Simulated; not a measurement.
# Angle-resolved view of the (100) face of fcc Cu (8-atom slab), part 2 of 3

Wanted: the bands by layer, the work function or ionisation potential, and valence spectra of the (100) face of fcc Cu (8-atom slab).

From the literature, measured:
- Work function, clean Cu(100) surface: 4.65 eV (UPS (He I) secondary electron cut-off, normal emission; single crystal cleaned by Ar+ bombardment and annealing in UHV). “Self-assembly of the chiral donor-acceptor molecule DCzDCN on Cu(100)”, 2023, arxiv:2310.19534.
- Work function, bare Cu(100) surface: 4.73 eV (clean single crystal surface, literature value; cited literature value, quoted in passing; measurement method and temperature not given). Quoted in “Contrasting Mechanisms for Photodissociation of Methyl Halides Adsorbed on Thin Films of C6H6 and C6F6”, 2021, arxiv:2101.10381.

DFT, PBEsol, plane-wave PAW, scalar-relativistic; PAW set soft_1.

So far, work function, upper face (eV): step 3 (relaxing the atoms) 4.65.

## Step 4: Bands by layer (continued)

A(k,E), top over k along the path and E. Zero: Fermi level.

Ten even steps from '0' (0.02 eV⁻¹) to '9' (5.33 eV⁻¹), each cell a mean:
```
100000000000000000000000000000
010000000000000100110000000000
000000000000000000110000000000
000000000000001000010000000000
000000000000101000100000000010
000000000000121000000000000001
000000000000231000000000000002
101101000001112111001000000011
653333466444432233323335654454
999767877766556679777777777665
234986777765444676677677777644
222257656788887422224676567888
123443343345666544345433433456
344552111122112444444421112221
555433211232112345443332122321
332101222211222212231112222112
111100021001232111001001210012
000000000001100000001000000010
000000000000000000000000000000
000000000000000000000000000000
000000000000000000000000000000
000000000000000000000000000000
```
Columns: k along the path (Å⁻¹) from 0 to 6.94 (not evenly spaced); rows upwards: E (eV) from -7.7 to 2.65.

A(k,E), middle over k along the path and E. Zero: Fermi level.

Ten even steps from '_' (0.0 eV⁻¹) to '@' (7.8 eV⁻¹), each cell a mean:
```
____________________________________________________________
__..__________________..______________..____________________
..____________________________..____....____________________
______________________________________..____________________
____________________________..______________________________
____________________________..________..____________________
________________________::--..____________________________::
________________________..::::..________..________________::
++--..::::::::::::::::::::....::::::::::::..::::::::::..::::
##%%##==--==**####++++**++++++++****++++++++++**##**++****++
--==++%%%%##%%%%%%##==--==------++++++====++**%%%%%%##==--==
..::::::==****++**######++++**==::::----==++##**++**######++
..::::--==++======++##%%@@@@%%**==--==++****++======++##%%@@
::::--**##--::....::::--::::--++==----==++++--::....::::--::
==++##++--::::....::::..____..--**##**==----::::....::::..__
++==::....::::....::..........::::::====....::::....::......
::......____........__..--++--............____......____..==
______________________....__......______..______________....
____________________________________________________________
____________________________________________________________
____________________________________________________________
____________________________________________________________
```
Columns: k along the path (Å⁻¹) from 0 to 6.94 (not evenly spaced); rows upwards: E (eV) from -7.7 to 2.65.

Peaks of A(k,E) at the labelled points: for each region the eleven nearest the zero at most, each over 6 % of that point's highest, and the highest may be left out; weight and spread sum the levels within three half widths or 0.3 eV, so near peaks share levels. Peaks of the spectral function, the first 40 of 162 rows:

| point | weight on | E (eV) | A (1/eV) | weight near the peak | rms spread of levels (eV) |
| --- | --- | --- | --- | --- | --- |
| (½,0) | total | -4.44 | 17.09 | 6 | 0.052 |
| (½,0) | total | -4.08 | 10.93 | 4 | 0.069 |
| (½,0) | total | -3.98 | 10.88 | 6 | 0.151 |
| (½,0) | total | -3.74 | 8.728 | 4 | 0.114 |
| (½,0) | total | -3.18 | 7.369 | 2 | 0 |
| (½,0) | total | -2.58 | 7.707 | 2 | 0 |
| (½,0) | total | -1.94 | 16.56 | 8 | 0.152 |
| (½,0) | total | -1.56 | 32.83 | 12 | 0.067 |
| (½,0) | total | -1.14 | 8.63 | 2 | 0 |
| (½,0) | total | 1.58 | 6.488 | 2 | 0 |
| (½,0) | total | 2.5 | 6.478 | 2 | 0 |
| (½,0) | top | -4.8 | 2.182 | 1.052 | 0.171 |
| (½,0) | top | -4.42 | 3.401 | 1.087 | 0.049 |
| (½,0) | top | -3.96 | 3.804 | 1.914 | 0.138 |
| (½,0) | top | -3.74 | 2.345 | 1.327 | 0.11 |
| (½,0) | top | -3.18 | 1.604 | 0.42 | 0 |
| (½,0) | top | -2.58 | 2.089 | 0.56 | 0 |
| (½,0) | top | -1.94 | 4.754 | 1.996 | 0.129 |
| (½,0) | top | -1.58 | 7.888 | 2.72 | 0.059 |
| (½,0) | top | -1.12 | 3.633 | 1 | 0 |
| (½,0) | top | 1.58 | 1.073 | 0.324 | 0 |
| (½,0) | top | 2.5 | 1.964 | 0.61 | 0 |
| (½,0) | middle | -4.82 | 2.759 | 2.559 | 0.222 |
| (½,0) | middle | -4.46 | 7.937 | 2.858 | 0.049 |
| (½,0) | middle | -4.1 | 3.573 | 1.465 | 0.164 |
| (½,0) | middle | -3.72 | 3.105 | 0.961 | 0.086 |
| (½,0) | middle | -3.18 | 2.71 | 0.741 | 0 |
| (½,0) | middle | -2.58 | 2.86 | 0.743 | 0 |
| (½,0) | middle | -2.14 | 4.719 | 2.052 | 0.107 |
| (½,0) | middle | -1.92 | 4.698 | 2.804 | 0.172 |
| (½,0) | middle | -1.52 | 12.01 | 4.477 | 0.074 |
| (½,0) | middle | 1.58 | 3.28 | 1.023 | 0 |
| (½,0) | middle | 2.5 | 1.464 | 0.442 | 0 |
| Γ | total | -3.88 | 4.644 | 2 | 0.138 |
| Γ | total | -3.5 | 5.334 | 2 | 0.135 |
| Γ | total | -3.02 | 18.18 | 9 | 0.155 |
| Γ | total | -2.74 | 11.78 | 10 | 0.23 |
| Γ | total | -2.46 | 16.38 | 10 | 0.19 |
| Γ | total | -2.1 | 21.83 | 11 | 0.152 |
| Γ | total | -1.78 | 18.19 | 8 | 0.146 |

The DOS has structure finer than the step of the table below, so its rows give means over 1 eV, whole bins alone (the curve runs from -11.3 to 4.17 eV). Peaks (eV: height): total -1.7: 36.0; Cu 3d -1.7: 35.2; Cu 4s -6.7: 1.27, -5.0: 1.76, -0.3: 1.32, 0.6: 1.32; Cu 4p* 2.4: 1.23, 2.9: 1.39, 3.6: 1.45, 4.0: 1.32.

* holds the states left over by the projection beside any projected weight of its own. DOS against E, zero at the Fermi level; means over each step; values in states/eV/cell:

| E (eV) | total | Cu 3d | Cu 4s | Cu 4p* |
| --- | --- | --- | --- | --- |
| -10 | 0.0120 | 0 | 0.0120 | 3.3e-5 |
| -9 | 0.394 | 0.00216 | 0.389 | 0.00283 |
| -8 | 0.754 | 0.0221 | 0.721 | 0.0105 |
| -7 | 1.15 | 0.111 | 1.01 | 0.0227 |
| -6 | 1.90 | 0.546 | 1.31 | 0.0455 |
| -5 | 6.76 | 5.09 | 1.57 | 0.103 |
| -4 | 16.0 | 15.2 | 0.576 | 0.249 |
| -3 | 24.0 | 23.1 | 0.558 | 0.365 |
| -2 | 29.7 | 29.0 | 0.544 | 0.166 |
| -1 | 5.98 | 4.82 | 0.961 | 0.198 |
| 0 | 2.50 | 0.817 | 1.16 | 0.516 |
| 1 | 2.32 | 0.424 | 1.05 | 0.842 |
| 2 | 2.11 | 0.217 | 0.748 | 1.15 |
| 3 | 1.82 | 0.120 | 0.569 | 1.13 |

This run's widths, added to any smearing of the DOS itself: Gaussian 0.6 eV, Lorentzian 0.1 eV. The intensity by binding energy, zero at the Fermi level; values in % of the maximum within 13 eV:

| binding energy (eV) | 21.2 eV | 40.8 eV | 600 eV | 1486.7 eV | 9251.7 eV |
| --- | --- | --- | --- | --- | --- |
| -1.0 | 0.412 | 0.404 | 0.415 | 0.430 | 0.834 |
| -0.5 | 0.739 | 0.718 | 0.749 | 0.825 | 2.89 |
| 0.0 | 2.67 | 2.53 | 2.75 | 3.38 | 20.5 |
| 0.5 | 6.02 | 5.80 | 6.18 | 7.28 | 37.7 |
| 1.0 | 18.0 | 18.3 | 18.1 | 19.0 | 44.2 |
| 1.5 | 72.6 | 73.4 | 72.6 | 72.8 | 81.8 |
| 2.0 | 99.4 | 99.2 | 99.4 | 99.4 | 98.8 |
| 2.5 | 88.4 | 87.3 | 88.5 | 88.7 | 88.4 |
| 3.0 | 82.0 | 77.5 | 82.4 | 83.1 | 86.6 |
| 3.5 | 66.0 | 61.4 | 66.5 | 67.2 | 70.6 |
| 4.0 | 52.6 | 48.8 | 53.0 | 53.7 | 61.6 |
| 4.5 | 39.0 | 35.7 | 39.5 | 40.8 | 68.5 |
| 5.0 | 19.0 | 17.1 | 19.5 | 21.1 | 63.9 |
| 5.5 | 7.16 | 6.44 | 7.52 | 9.10 | 52.6 |
| 6.0 | 2.79 | 2.54 | 3.06 | 4.39 | 42.1 |
| 6.5 | 1.45 | 1.33 | 1.68 | 2.85 | 36.7 |
| 7.0 | 0.872 | 0.809 | 1.07 | 2.10 | 31.8 |
| 7.5 | 0.550 | 0.514 | 0.717 | 1.58 | 26.6 |
| 8.0 | 0.379 | 0.355 | 0.521 | 1.26 | 22.7 |
| 8.5 | 0.265 | 0.249 | 0.373 | 0.935 | 17.3 |
| 9.0 | 0.194 | 0.182 | 0.270 | 0.668 | 12.2 |
| 9.5 | 0.133 | 0.125 | 0.163 | 0.320 | 4.86 |
| 10.0 | 0.0984 | 0.0935 | 0.104 | 0.130 | 0.891 |
| 10.5 | 0.0830 | 0.0791 | 0.0851 | 0.0945 | 0.355 |
| 11.0 | 0.0722 | 0.0688 | 0.0736 | 0.0799 | 0.252 |

Maxima picked by a test of local sharpness, so broad peaks and shoulders can be missing; peaks within 0.45 eV of a curve's cut are left out. Valence peaks, by row:

| photon energy (eV) | binding energy (eV) | height (% of the maximum within 13 eV) | main shell | its share (%) |
| --- | --- | --- | --- | --- |
| 21.2 | 1.9 | 100 | Cu 3d | 99.87 |
| 40.8 | 1.9 | 100 | Cu 3d | 99.91 |
| 600 | 1.95 | 100 | Cu 3d | 99.8 |
| 1487 | 1.95 | 100 | Cu 3d | 99.2 |
| 9252 | 4.45 | 68.59 | Cu 3d | 50.14 |
| 9252 | 1.9 | 100 | Cu 3d | 82.04 |

The planar mean, electrostatic potential oscillates, so the rows of the table below give means over windows of 1.71 Å about each position, cut where the curve ends. Its maxima inside the range that stand out by 2 % of the span (Å: eV): 7.6: -3.42, 9.3: -2.72, 11.1: -2.98, 12.8: -1.85, 14.5: -2.98, 16.4: -2.72, 18.1: -3.42. Its minima: 6.7: -16.5, 8.4: -16.9, 10.1: -16.7, 12.0: -16.8, 13.7: -16.8, 15.5: -16.7, 17.2: -16.9, 19.0: -16.5.

From the Fermi level. Table of planar mean, electrostatic potential by z; means over each step:

| z (Å) | planar mean, electrostatic potential (eV) |
| --- | --- |
| 0.85 | 4.66 |
| 2.56 | 4.65 |
| 4.28 | 4.53 |
| 5.98 | -4.37 |
| 7.70 | -10.5 |
| 9.41 | -9.96 |
| 11.12 | -10.1 |
| 12.82 | -9.27 |
| 14.54 | -10.1 |
| 16.25 | -9.96 |
| 17.96 | -10.5 |
| 19.66 | -4.40 |
| 21.38 | 4.53 |
| 23.09 | 4.65 |
| 24.79 | 4.66 |

Shapes are the site's partial DOS without matrix elements, which overweights lines from ligand s bands. Intensity, Cu L-alpha against emission energy less the core level's binding energy, zero at the Fermi level; read off at these points:

emission energy less the core level's binding energy (eV), intensity, Cu L-alpha (% of the unpolarised maximum) and a bar:
```
    -11.0        0.5 
    -10.5        0.5 
    -10.0        0.6 
     -9.5        0.7 
     -9.0        0.9 
     -8.5        1.1 
     -8.0        1.4 
     -7.5        1.9 
     -7.0        2.7 #
     -6.5        4.0 #
     -6.0        6.6 ##
     -5.5       12.5 ####
     -5.0       25.4 ########
     -4.5       44.7 #############
     -4.0       59.7 ##################
     -3.5       74.2 ######################
     -3.0       89.0 ###########################
     -2.5       94.7 ############################
     -2.0       99.9 ##############################
     -1.5       75.0 ######################
     -1.0       28.6 ########
     -0.5       13.3 ####
      0.0        7.2 ##
      0.5        4.0 #
      1.0        2.6 #
```

Sums over each group's atoms; left-over states aren't shared out by site. Site centres, by row:

| group | element | shell | occupied states | centre of occupied part (eV) | centre up to the window's top (eV) |
| --- | --- | --- | --- | --- | --- |
| layer 1 | Cu | 4s | 1.044 | -3.74 | -1.539 |
| layer 1 | Cu | 3d | 9.822 | -2.462 | -2.409 |
| layer 2 | Cu | 4s | 1.02 | -5.033 | -2.853 |
| layer 2 | Cu | 3d | 9.788 | -2.989 | -2.922 |
| layer 3 | Cu | 4s | 1.027 | -4.948 | -3.059 |
| layer 3 | Cu | 3d | 9.785 | -2.957 | -2.891 |
| middle | Cu | 4s | 2.064 | -4.858 | -3.097 |
| middle | Cu | 3d | 19.57 | -2.922 | -2.859 |
| other layers | Cu | 4s | 3.092 | -4.568 | -2.442 |
| other layers | Cu | 3d | 29.39 | -2.802 | -2.74 |

Window up to 4.2 eV. Shell moments, by row:

| element | shell | occupied states an atom | centre of occupied part (eV) | rms width of occupied part (eV) | centre up to the window's top (eV) | rms width up to the window's top (eV) |
| --- | --- | --- | --- | --- | --- | --- |
| Cu | 4s | 1.031 | -4.641 | 2.557 | -2.596 | 3.795 |
| Cu | 4p* | 0.175 | -2.655 | 1.787 | 1.13 | 2.534 |
| Cu | 3d | 9.795 | -2.832 | 1.077 | -2.77 | 1.192 |

The spectra weight each projected shell by its atomic cross section (Dirac–Hartree–Slater) and angular factor, for unpolarised light with the analyser at 60° from the beam. Broadening, on top of any smearing of the DOS itself: a Gaussian of 0.6 eV and a Lorentzian of 0.1 eV plus 0 times the binding energy (full widths), Fermi edge at 300 K. Each atom is damped by exp[−depth/(λ cos θ)], θ = 0° from the normal, λ from the universal curve. Curves are cut 10 eV under the photon energy, above any shell that the free atom's threshold puts out of reach, or at the lower edge of the window: 11.2 eV at 21.2 eV, 11.3 eV at 40.8 eV, 11.3 eV at 600 eV, 11.3 eV at 1486.7 eV and 11.3 eV at 9251.7 eV. A star in tables and legends marks shells that hold the states left over by the projection (1.5 % of the filled ones), a stand-in for orbitals that the files don't project on. Dipole terms alone, which is rough above 3 keV; no background, satellites or final-state effects.

How the area divides among the shells (%):

| shell | 21.2 eV | 40.8 eV | 600 eV | 1486.7 eV | 9251.7 eV |
| --- | --- | --- | --- | --- | --- |
| Cu 4s | 0.4 | 0.4 | 1.0 | 3.8 | 52.1 |
| Cu 3d | 99.5 | 99.6 | 99.0 | 96.1 | 47.5 |

Cross sections used, in Mb an electron:

| shell | 21.2 eV | 40.8 eV | 600 eV | 1486.7 eV | 9251.7 eV |
| --- | --- | --- | --- | --- | --- |
| Cu 4s | 0.027 | 0.035 | 0.0014 | 2.8e-4 | 5.4e-6 |
| Cu 3d | 0.80 | 1.00 | 0.016 | 8.0e-4 | 5.7e-7 |

Regions along c: top from 16.3 to 22.9 Å, middle from 10.3 to 15.4 Å.

States with weight above 0.08 nearest the zero at (½,0) of the zone, within the window kept, -7.8 to 2.7 eV (levels that the program groups as degenerate share a row):

| E (eV) | weight, total | weight, top | weight, middle |
| --- | --- | --- | --- |
| -1.96 | 2.00 | 0.74 | 0.35 |
| -1.91 | 2.00 | 0.52 | 0.59 |
| -1.72 | 2.00 | 0.53 | 0.75 |
| -1.59 | 2.00 | 0.75 | 0.28 |
| -1.57 | 2.00 | 1.00 | 0.00 |
| -1.55 | 2.00 | 0.44 | 0.83 |
| -1.53 | 2.00 | 0.00 | 0.61 |
| -1.51 | 2.00 | 0.00 | 2.00 |
| -1.13 | 2.00 | 1.00 | 0.00 |
| 1.57 | 2.00 | 0.32 | 1.02 |

States with weight above 0.08 nearest the zero at Γ of the zone, within the window kept, -7.8 to 2.7 eV (levels that the program groups as degenerate share a row):

| E (eV) | weight, total | weight, top | weight, middle |
| --- | --- | --- | --- |
| -1.81 | 1.00 | 0.10 | 0.40 |
| -1.77 | 2.00 | 0.44 | 0.99 |
| -1.69 | 1.00 | 0.04 | 0.71 |
| -1.52 | 2.00 | 0.84 | 0.17 |
| -1.47 | 1.00 | 0.49 | 0.01 |
| -1.47 | 1.00 | 0.48 | 0.01 |
| -1.45 | 2.00 | 0.57 | 0.63 |
| -0.62 | 1.00 | 0.29 | 0.36 |
| 0.81 | 1.00 | 0.39 | 0.10 |
| 1.61 | 1.00 | 0.29 | 0.32 |

States with weight above 0.08 nearest the zero at (0,½) of the zone, within the window kept, -7.8 to 2.7 eV (levels that the program groups as degenerate share a row):

| E (eV) | weight, total | weight, top | weight, middle |
| --- | --- | --- | --- |
| -2.36 | 2.00 | 0.64 | 0.55 |
| -2.06 | 2.00 | 0.24 | 0.97 |
| -1.81 | 2.00 | 0.37 | 1.05 |
| -1.76 | 2.00 | 0.45 | 0.72 |
| -1.61 | 2.00 | 0.69 | 0.39 |
| -1.52 | 2.00 | 0.81 | 0.25 |
| -0.81 | 2.00 | 0.35 | 0.87 |
| -0.47 | 2.00 | 0.26 | 1.34 |
| -0.34 | 2.00 | 0.50 | 0.43 |
| -0.13 | 2.00 | 1.00 | 0.00 |

States with weight above 0.08 nearest the zero at (½,½) of the zone, within the window kept, -7.8 to 2.7 eV (levels that the program groups as degenerate share a row):

| E (eV) | weight, total | weight, top | weight, middle |
| --- | --- | --- | --- |
| -2.36 | 2.00 | 0.64 | 0.55 |
| -2.06 | 2.00 | 0.24 | 0.97 |
| -1.81 | 2.00 | 0.37 | 1.05 |
| -1.76 | 2.00 | 0.45 | 0.72 |
| -1.61 | 2.00 | 0.69 | 0.39 |
| -1.52 | 2.00 | 0.81 | 0.25 |
| -0.81 | 2.00 | 0.35 | 0.87 |
| -0.47 | 2.00 | 0.26 | 1.34 |
| -0.34 | 2.00 | 0.50 | 0.43 |
| -0.13 | 2.00 | 1.00 | 0.00 |

The largest force component on a free atom is 0.013 eV/Å, so the atoms are at rest for these settings too. At the Fermi level the DOS is 2.42 states/eV a cell.

Measured cost: 12 s on 8 threads of AMD EPYC 7B13 (Zen 3), shared host (SCF, states at listed k-points and DOS, PBEsol, Cu, 8 atoms, k-mesh 20×20×1, cutoff 420 eV).

[end of part 2 of 3]

[Logs are printed without paths, hosts, clocks, repeated set-up lines and the standing remarks that a program may print on its own settings, such as how far it seeks lower states.]

[Hosts, paths, dates, database ids (printed as entryN), source tags and the programs' standing remarks are cut or masked in the printed files.]

[Maps of the electrostatic potential energy from the program leave out the sawtooth potential of an applied field or a dipole correction, so their vacuum need not be flat; work functions include it.]
